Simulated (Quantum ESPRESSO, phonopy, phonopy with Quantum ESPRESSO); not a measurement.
# SiC (F-43m): phonons against volume

Aim: how the vibrations of SiC shift with volume, and the expansion that follows.

Calculated with Quantum ESPRESSO 7.5; DFT LDA, scalar-relativistic, plane waves, GBRV ultrasoft pseudopotentials.

## (1) Starting point

It takes space group F-43m (No. 216, cubic). Conventional cell: a = 4.358 Å, b = 4.358 Å, c = 4.358 Å, α = 90.00°, β = 90.00°, γ = 90.00°. Si has 4 C at 1.89 Å nearest. C has 4 Si at 1.89 Å nearest. Farther neighbours are not listed.

## (2) A first coarse run

A cheap single point shows whether the cell is a metal or an insulator and how far it is from rest; that sets the k-mesh and the occupations of what follows.

Contents of probe.in:

```
&control
   calculation = 'scf'
   prefix = 'x'
   outdir = './tmp'
   pseudo_dir = './pseudo'
   tprnfor = .true.
   tstress = .true.
   verbosity = 'high'
/
&system
   ibrav = 0
   nat = 2
   ntyp = 2
   ecutwfc = 34.0
   ecutrho = 204.0
   occupations = 'smearing'
   smearing = 'gaussian'
   degauss = 0.01
/
&electrons
   conv_thr = 1.0d-07
   mixing_beta = 0.7
   electron_maxstep = 100
/
ATOMIC_SPECIES
 Si     28.0850  Si.upf
 C      12.0110  C.upf
CELL_PARAMETERS angstrom
     0.000000000    2.179000000    2.179000000
     2.179000000    0.000000000    2.179000000
     2.179000000    2.179000000    0.000000000
ATOMIC_POSITIONS crystal
 Si     0.000000000   0.000000000   0.000000000
 C      0.250000000   0.250000000   0.250000000
K_POINTS automatic
 8 8 8 0 0 0
```

Started as:

```bash
$ OMP_NUM_THREADS=1 mpirun -n 8 pw.x -nk 8 -in probe.in > probe.out
```

The runs that follow: relaxation; ground state at this cell; zone-centre response; forces on a displaced cell; phonons, V/V0 1; ground state at this cell, V/V0 1.015; born charges and dielectric tensor; A displaced supercell; phonons, V/V0 1.015; self-consistent run, V/V0 0.985; phonons, V/V0 0.985; ground state at this cell, V/V0 1.03; phonons, V/V0 1.03; self-consistent run, V/V0 0.97; phonons, V/V0 0.97; ground state at this cell, V/V0 1.05; phonons, V/V0 1.05; mode Grüneisen parameters; free-energy fit. Settings of the main run: cutoff 34 Ry, 9×9×9 k-mesh, fixed occupations, 3×3×3 supercell, supercell k mesh 3×3×3, displacement 0.02 Å.

What does the calculation give for the volume expansion coefficient at 300 K and isothermal bulk modulus at 300 K?

Near room temperature SiC expands by 6.81 × 10⁻⁶/K in volume by LDA, with C_P = 13.6 J/(mol K) per mole of atoms and B_T = 223 GPa. C_P at room temperature is 54 % of the classical 3R an atom, so the stiffest modes are still partly frozen out. The heat-capacity-weighted Grüneisen parameter goes from 0.093 at 50 K to 0.831 at 800 K; 5 % of the modes stiffen on expansion.

```
volume expansion coefficient at 300 K  : 6.81 1e-6/K
isothermal bulk modulus at 300 K       : 223.0 GPa
C_P at 300 K                           : 13.56 J/mol-atom/K
Grüneisen parameter at 300 K           : 0.691
mean mode Grüneisen parameter at 300 K : 0.672
```

Weighting γ by the density of states and each mode's heat capacity at 300 K, modes below 330 cm⁻¹ give about 6 % of the sum of γC that drives the expansion, those up to 650 cm⁻¹ 37 % and the rest 57 %. Among the labelled points γ is largest for branch 5 at W (778 cm⁻¹, 1.4) and most negative for branch 1 at L (268 cm⁻¹, -0.05).

Measured cost of this study's runs, whether or not they are used above (LDA, SiC, cutoff 34 Ry), on shared hosts:

| program | run | atoms | k-mesh | supercell | hardware | runs | wall time |
| --- | --- | --- | --- | --- | --- | --- | --- |
| Quantum ESPRESSO's pw.x | SCF | 2 | 8×8×8 | – | 8 MPI ranks of Arm Neoverse V1 | 1 | 1.2 s |
| Quantum ESPRESSO's pw.x | cell relaxation | 2 | 10×10×10 | – | 8 MPI ranks of Arm Neoverse V1 | 1 | 3.6 s |
| Quantum ESPRESSO's pw.x | SCF | 2 | 12×12×12 | – | 8 MPI ranks of Arm Neoverse V1 | 6 | 1.7 to 1.8 s each |
| Quantum ESPRESSO's ph.x | phonons by linear response | 2 | 12×12×12 | – | 8 MPI ranks of Arm Neoverse V1 | 6 | 12 s each |
| Quantum ESPRESSO's pw.x | SCF | 54 in the unit cell | 3×3×3 | 3×3×3 | 4 MPI ranks of Arm Neoverse V1 | 7 | 5.5 to 7.3 min each |

Each time is that of one step. Some steps read the files of earlier runs, which need not all be listed here.

[Logs are printed without paths, hosts, clocks, repeated set-up lines and the standing remarks that a program may print on its own settings, such as how far it seeks lower states.]

[Hosts, paths, dates, database ids (printed as entryN), source tags and the programs' standing remarks are cut or masked in the printed files.]

[A step with changed settings may run another functional than the one named; its input shows which.]

[Pressures of single members of a volume series are the stress at the run's cutoff; with an incomplete basis they can lie off −dE/dV of the same runs, and they are not shown converged.]
